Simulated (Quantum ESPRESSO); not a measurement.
## Carriers in Li2O

Wanted: the gap, valleys, effective masses and constant-relaxation-time transport of Li2O.

Main program and level: Quantum ESPRESSO 7.5; DFT PBE, scalar-relativistic, plane waves, PseudoDojo norm-conserving pseudopotentials, table sr-pbe-0.4.1-standard.

### Step 1. Starting point

Symmetry: Fm-3m, No. 225, cubic system. Conventional cell: a = 4.610 Å, b = 4.610 Å, c = 4.610 Å, α = 90.00°, β = 90.00°, γ = 90.00°. Li has 4 O at 2.00 Å nearest. O has 8 Li at 2.00 Å nearest. Farther neighbours and most contacts between anions are not listed.

Coordinates:

```cif
data_structure
_symmetry_space_group_name_H-M 'Fm-3m'
_symmetry_Int_Tables_number 225
_cell_length_a 4.6100
_cell_length_b 4.6100
_cell_length_c 4.6100
_cell_angle_alpha 90.000
_cell_angle_beta 90.000
_cell_angle_gamma 90.000
_cell_volume 97.97
loop_
_atom_site_label
_atom_site_type_symbol
_atom_site_symmetry_multiplicity
_atom_site_Wyckoff_symbol
_atom_site_fract_x
_atom_site_fract_y
_atom_site_fract_z
_atom_site_occupancy
Li1 Li 8 c 0.25000 0.75000 0.75000 1
O1 O 4 a 0.00000 0.00000 0.00000 1
```

### Step 2. A first look on a coarse mesh

A cheap first run: it tells metal from semiconductor and sets the mesh and the occupations of what follows.

probe.in reads:

```
&control
   calculation = 'scf'
   prefix = 'x'
   outdir = './tmp'
   pseudo_dir = './pseudo'
   tprnfor = .true.
   tstress = .true.
   verbosity = 'high'
/
&system
   ibrav = 0
   nat = 3
   ntyp = 2
   ecutwfc = 84.0
   occupations = 'smearing'
   smearing = 'gaussian'
   degauss = 0.01
/
&electrons
   conv_thr = 1.0d-07
   mixing_beta = 0.7
   electron_maxstep = 100
/
ATOMIC_SPECIES
 Li      6.9400  Li.upf
 O      15.9990  O.upf
CELL_PARAMETERS angstrom
     0.000000000    2.305000000    2.305000000
     2.305000000    0.000000000    2.305000000
     2.305000000    2.305000000    0.000000000
ATOMIC_POSITIONS crystal
 Li     0.250000000   0.250000000   0.250000000
 Li     0.750000000   0.750000000   0.750000000
 O      0.000000000   0.000000000   0.000000000
K_POINTS automatic
 6 6 6 0 0 0
```

Launch:

```sh
OMP_NUM_THREADS=1 mpirun -n 4 pw.x -nk 4 -in probe.in > probe.out
```

Output:

```text
Program PWSCF v.7.5

     This program is part of the open-source Quantum ESPRESSO suite
     for quantum simulation of materials; please cite
         "P. Giannozzi et al., J. Phys.:Condens. Matter 21 395502 (2009);
         "P. Giannozzi et al., J. Phys.:Condens. Matter 29 465901 (2017);
         "P. Giannozzi et al., J. Chem. Phys. 152 154105 (2020);
     in publications or presentations arising from this work. More details at

     Message from routine setup:
     using ibrav=0 with symmetry is DISCOURAGED, use correct ibrav instead

     G-vector sticks info
     --------------------
     sticks:   dense  smooth     PW     G-vecs:    dense   smooth      PW
     Sum         871     871    253                17153    17153    2741

     Using Slab Decomposition

     bravais-lattice index     =            0
     lattice parameter (alat)  =       6.1601  a.u.
     unit-cell volume          =     165.2873 (a.u.)^3
     number of atoms/cell      =            3
     number of atomic types    =            2
     number of electrons       =        12.00
     number of Kohn-Sham states=           10
     kinetic-energy cutoff     =      84.0000  Ry
     charge density cutoff     =     336.0000  Ry
     scf convergence threshold =      1.0E-07
     mixing beta               =       0.7000
     number of iterations used =            8  plain     mixing
     Exchange-correlation= PBE
                           (   1   4   3   4   0   0   0)

     celldm(1)=   6.160058  celldm(2)=   0.000000  celldm(3)=   0.000000
     celldm(4)=   0.000000  celldm(5)=   0.000000  celldm(6)=   0.000000

     crystal axes: (cart. coord. in units of alat)
               a(1) = (   0.000000   0.707107   0.707107 )
               a(2) = (   0.707107   0.000000   0.707107 )
               a(3) = (   0.707107   0.707107   0.000000 )

     reciprocal axes: (cart. coord. in units 2 pi/alat)
               b(1) = ( -0.707107  0.707107  0.707107 )
               b(2) = (  0.707107 -0.707107  0.707107 )
               b(3) = (  0.707107  0.707107 -0.707107 )

     PseudoPot. # 1 for Li read from file:
     ./pseudo/Li.upf
     Pseudo is Norm-conserving, Zval =  3.0
     Using radial grid of 1944 points,  4 beta functions with:
                l(1) =   0
                l(2) =   0
                l(3) =   1
                l(4) =   1

     PseudoPot. # 2 for O  read from file:
     ./pseudo/O.upf
     Pseudo is Norm-conserving + core correction, Zval =  6.0
     Using radial grid of  936 points,  5 beta functions with:
                l(1) =   0
                l(2) =   0
                l(3) =   1
                l(4) =   1
                l(5) =   2

     atomic species   valence    mass     pseudopotential
     Li                3.00     6.94000     Li( 1.00)
     O                 6.00    15.99900     O ( 1.00)

     48 Sym. Ops., with inversion, found

                                    s                        frac. trans.

      isym =  1     identity

 cryst.   s( 1) = (     1          0          0      )
                  (     0          1          0      )
                  (     0          0          1      )

 cart.    s( 1) = (  1.0000000 -0.0000000  0.0000000 )
                  ( -0.0000000  1.0000000  0.0000000 )
                  ( -0.0000000  0.0000000  1.0000000 )

      isym =  2     180 deg rotation - cart. axis [0,0,1]

 cryst.   s( 2) = (     0          1         -1      )
                  (     1          0         -1      )
                  (     0          0         -1      )

 cart.    s( 2) = ( -1.0000000  0.0000000  0.0000000 )
                  (  0.0000000 -1.0000000  0.0000000 )
                  (  0.0000000 -0.0000000  1.0000000 )

      isym =  3     180 deg rotation - cart. axis [0,1,0]

 cryst.   s( 3) = (     0         -1          1      )
                  (     0         -1          0      )
                  (     1         -1          0      )

 cart.    s( 3) = ( -1.0000000 -0.0000000 -0.0000000 )
                  (  0.0000000  1.0000000 -0.0000000 )
                  (  0.0000000  0.0000000 -1.0000000 )

      isym =  4     180 deg rotation - cart. axis [1,0,0]

 cryst.   s( 4) = (    -1          0          0      )
                  (    -1          0          1      )
                  (    -1          1          0      )

 cart.    s( 4) = (  1.0000000  0.0000000 -0.0000000 )
                  ( -0.0000000 -1.0000000 -0.0000000 )
                  ( -0.0000000 -0.0000000 -1.0000000 )

      isym =  5     180 deg rotation - cart. axis [1,1,0]

 cryst.   s( 5) = (    -1          0          1      )
[...]
cart.    s( 5) = ( -0.0000000  1.0000000 -0.0000000 )
[...]
isym =  6     180 deg rotation - cart. axis [1,-1,0]

 cryst.   s( 6) = (     0         -1          0      )
[...]
cart.    s( 6) = (  0.0000000 -1.0000000 -0.0000000 )
[...]
isym =  7      90 deg rotation - cart. axis [0,0,-1]

 cryst.   s( 7) = (     0          1          0      )
[...]
cart.    s( 7) = (  0.0000000  1.0000000  0.0000000 )
[...]
isym =  8      90 deg rotation - cart. axis [0,0,1]

 cryst.   s( 8) = (     1          0         -1      )
[...]
cart.    s( 8) = ( -0.0000000 -1.0000000  0.0000000 )
[...]
isym =  9     180 deg rotation - cart. axis [1,0,1]

 cryst.   s( 9) = (    -1          1          0      )
[...]
cart.    s( 9) = (  0.0000000  0.0000000  1.0000000 )
[...]
isym = 10     180 deg rotation - cart. axis [-1,0,1]

 cryst.   s(10) = (     0          0         -1      )
[...]
cart.    s(10) = ( -0.0000000  0.0000000 -1.0000000 )
[...]
isym = 11      90 deg rotation - cart. axis [0,1,0]

 cryst.   s(11) = (     0          0          1      )
[...]
cart.    s(11) = ( -0.0000000 -0.0000000  1.0000000 )
[...]
isym = 12      90 deg rotation - cart. axis [0,-1,0]

 cryst.   s(12) = (     1         -1          0      )
[...]
cart.    s(12) = (  0.0000000 -0.0000000 -1.0000000 )
[...]
isym = 13     180 deg rotation - cart. axis [0,1,1]

 cryst.   s(13) = (     1          0          0      )
[...]
cart.    s(13) = ( -1.0000000  0.0000000 -0.0000000 )
[...]
isym = 14     180 deg rotation - cart. axis [0,1,-1]

 cryst.   s(14) = (    -1          0          0      )
[...]
-40.0588 -39.7794 -12.4905   2.2168   2.4591   2.4591   8.8633  15.1137
    15.1137  15.6127

     occupation numbers
     1.0000   1.0000   1.0000   1.0000   1.0000   1.0000   0.0000   0.0000
     0.0000   0.0000

          k = 0.3536 0.1179-0.1179 (  2144 PWs)   bands (ev):

   -40.0100 -39.8170 -12.4023   1.1438   2.1735   2.3416   9.5871  14.7031
    15.3796  16.3490

     occupation numbers
     1.0000   1.0000   1.0000   1.0000   1.0000   1.0000   0.0000   0.0000
     0.0000   0.0000

          k =-0.2357-0.4714 0.4714 (  2152 PWs)   bands (ev):

   -39.9368 -39.8813 -12.3236   0.3276   2.0875   2.1374  10.8092  13.5122
    15.4188  16.0903

     occupation numbers
     1.0000   1.0000   1.0000   1.0000   1.0000   1.0000   0.0000   0.0000
     0.0000   0.0000

          k =-0.1179-0.3536 0.3536 (  2145 PWs)   bands (ev):

   -39.9585 -39.8619 -12.3418   0.4707   1.9432   2.3748  10.9555  13.2142
    15.8450  15.9142

     occupation numbers
     1.0000   1.0000   1.0000   1.0000   1.0000   1.0000   0.0000   0.0000
     0.0000   0.0000

          k = 0.0000-0.2357 0.2357 (  2129 PWs)   bands (ev):

[...]
occupation numbers
[...]
k = 0.4714 0.0000-0.0000 (  2129 PWs)   bands (ev):

[...]
occupation numbers
[...]
k =-0.1179-0.5893 0.5893 (  2155 PWs)   bands (ev):

[...]
occupation numbers
[...]
k =-0.0000-0.4714 0.4714 (  2165 PWs)   bands (ev):

[...]
occupation numbers
[...]
k =-0.7071 0.0000 0.0000 (  2164 PWs)   bands (ev):

   -39.9598 -39.8504 -12.2909   1.2457   1.4580   1.4580   7.8609  16.4440
    16.4440  17.6367

     occupation numbers
     1.0000   1.0000   1.0000   1.0000   1.0000   1.0000   0.0000   0.0000
     0.0000   0.0000

          k =-0.2357-0.4714 0.7071 (  2134 PWs)   bands (ev):

   -39.9644 -39.8534 -12.3308   0.8238   1.6520   2.0798   9.8970  13.9576
    16.2420  16.8201

     occupation numbers
     1.0000   1.0000   1.0000   1.0000   1.0000   1.0000   0.0000   0.0000
     0.0000   0.0000

          k =-0.1179-0.3536 0.5893 (  2160 PWs)   bands (ev):

   -39.9067 -39.9064 -12.2926   0.6046   1.5891   1.7919  10.4141  13.2764
    16.5243  16.7231

     occupation numbers
     1.0000   1.0000   1.0000   1.0000   1.0000   1.0000   0.0000   0.0000
     0.0000   0.0000

          k =-0.7071 0.2357 0.0000 (  2174 PWs)   bands (ev):

   -39.9326 -39.8779 -12.2813   1.1195   1.3012   1.4075   9.3178  14.2510
    16.7259  17.3186

     occupation numbers
     1.0000   1.0000   1.0000   1.0000   1.0000   1.0000   0.0000   0.0000
     0.0000   0.0000

     the Fermi energy is     3.8849 ev

!    total energy              =     -62.13902243 Ry
     estimated scf accuracy    <       0.00000008 Ry
     smearing contrib. (-TS)   =      -0.00000000 Ry
     internal energy E=F+TS    =     -62.13902243 Ry

     The total energy is F=E-TS. E is the sum of the following terms:
     one-electron contribution =     -24.48115631 Ry
     hartree contribution      =      14.99650086 Ry
     xc contribution           =     -15.35516390 Ry
     ewald contribution        =     -37.29920307 Ry

     convergence has been achieved in   7 iterations

     Forces acting on atoms (cartesian axes, Ry/au):

     atom    1 type  1   force =    -0.00000000    0.00000000    0.00000000
     atom    2 type  1   force =    -0.00000000   -0.00000000    0.00000000
     atom    3 type  2   force =    -0.00000000    0.00000000    0.00000000
     The non-local contrib.  to forces
     atom    1 type  1   force =    -0.00000000    0.00000000   -0.00000000
     atom    2 type  1   force =    -0.00000000    0.00000000    0.00000000
     atom    3 type  2   force =    -0.00000000   -0.00000000   -0.00000000
     The ionic contribution  to forces
     atom    1 type  1   force =     0.00000000   -0.00000000    0.00000000
     atom    2 type  1   force =    -0.00000000    0.00000000    0.00000000
     atom    3 type  2   force =     0.00000000    0.00000000    0.00000000
     The local contribution  to forces
     atom    1 type  1   force =    -0.00000000   -0.00000000   -0.00000000
     atom    2 type  1   force =    -0.00000000   -0.00000000   -0.00000000
     atom    3 type  2   force =     0.00000000    0.00000000    0.00000000
     The core correction contribution to forces
     atom    1 type  1   force =     0.00000000    0.00000000    0.00000000
     atom    2 type  1   force =     0.00000000    0.00000000    0.00000000
     atom    3 type  2   force =    -0.00000000    0.00000000   -0.00000000
     The Hubbard contrib.    to forces
     atom    1 type  1   force =     0.00000000    0.00000000    0.00000000
     atom    2 type  1   force =     0.00000000    0.00000000    0.00000000
     atom    3 type  2   force =     0.00000000    0.00000000    0.00000000
     The SCF correction term to forces
     atom    1 type  1   force =    -0.00000000   -0.00000000   -0.00000000
     atom    2 type  1   force =    -0.00000000    0.00000000    0.00000000
     atom    3 type  2   force =     0.00000000   -0.00000000   -0.00000000

     Total force =     0.000000     Total SCF correction =     0.000000

     Computing stress (Cartesian axis) and pressure

          total   stress  (Ry/bohr**3)                   (kbar)     P=        5.60
   0.00003809   0.00000000   0.00000000            5.60        0.00        0.00
   0.00000000   0.00003809   0.00000000            0.00        5.60        0.00
   0.00000000   0.00000000   0.00003809            0.00        0.00        5.60

     kinetic stress (kbar)  25754.09     -0.00     -0.00
                               -0.00  25754.09     -0.00
                               -0.00     -0.00  25754.09

     local   stress (kbar)  -2010.48     -0.00     -0.00
                               -0.00  -2010.48     -0.00
                               -0.00     -0.00  -2010.48

     nonloc. stress (kbar) -12924.71      0.00      0.00
                                0.00 -12924.71      0.00
                                0.00      0.00 -12924.71

     hartree stress (kbar)   4448.94      0.00      0.00
                                0.00   4448.94      0.00
                                0.00      0.00   4448.94

     exc-cor stress (kbar)  -2987.30     -0.00      0.00
                               -0.00  -2987.30     -0.00
                                0.00     -0.00  -2987.30

     corecor stress (kbar)  -1209.55     -0.00     -0.00
                               -0.00  -1209.55     -0.00
                               -0.00     -0.00  -1209.55

     ewald   stress (kbar) -11065.39      0.00      0.00
                                0.00 -11065.39      0.00
                                0.00      0.00 -11065.39

     hubbard stress (kbar)      0.00      0.00      0.00
                                0.00      0.00      0.00
                                0.00      0.00      0.00

     DFT-D   stress (kbar)      0.00      0.00      0.00
[...]
XDM     stress (kbar)      0.00      0.00      0.00
[...]
dft-nl  stress (kbar)      0.00      0.00      0.00
                                0.00      0.00      0.00
                                0.00      0.00      0.00

     TS-vdW  stress (kbar)      0.00      0.00      0.00
                                0.00      0.00      0.00
                                0.00      0.00      0.00

     MDB     stress (kbar)      0.00      0.00      0.00
                                0.00      0.00      0.00
                                0.00      0.00      0.00

     3D-RISM stress (kbar)      0.00      0.00      0.00
                                0.00      0.00      0.00
                                0.00      0.00      0.00

     Writing all to output data dir ./tmp/x.save/ :
     XML data file, charge density, pseudopotentials, collected wavefunctions

   JOB DONE.
```

Run time: 1.7 s. Hardware: 4 MPI ranks of Intel Xeon 6975P-C (Granite Rapids), shared host; peak memory 0.08 GiB.

A gap read on the k-mesh alone can miss the band edges.

Numbers from this step:

```
free energy                  : -845.4445 eV
energy per atom              : -281.8148 eV
volume per atom              : 8.164 Å³
pressure                     : 0.5600 GPa
gap on the ground-state mesh : 5.018 eV
```

The cell starts near rest (0.6 GPa), and the mesh shows a gap of 5.02 eV.

[end of part 1 of 4]

[Launcher and loader lines and one remark on files are left out of these logs.]

[Logs are printed without paths, hosts, clocks, repeated set-up lines and the standing remarks that a program may print on its own settings, such as how far it seeks lower states.]

[Hosts, paths, dates, database ids (printed as entryN), source tags and the programs' standing remarks are cut or masked in the printed files.]
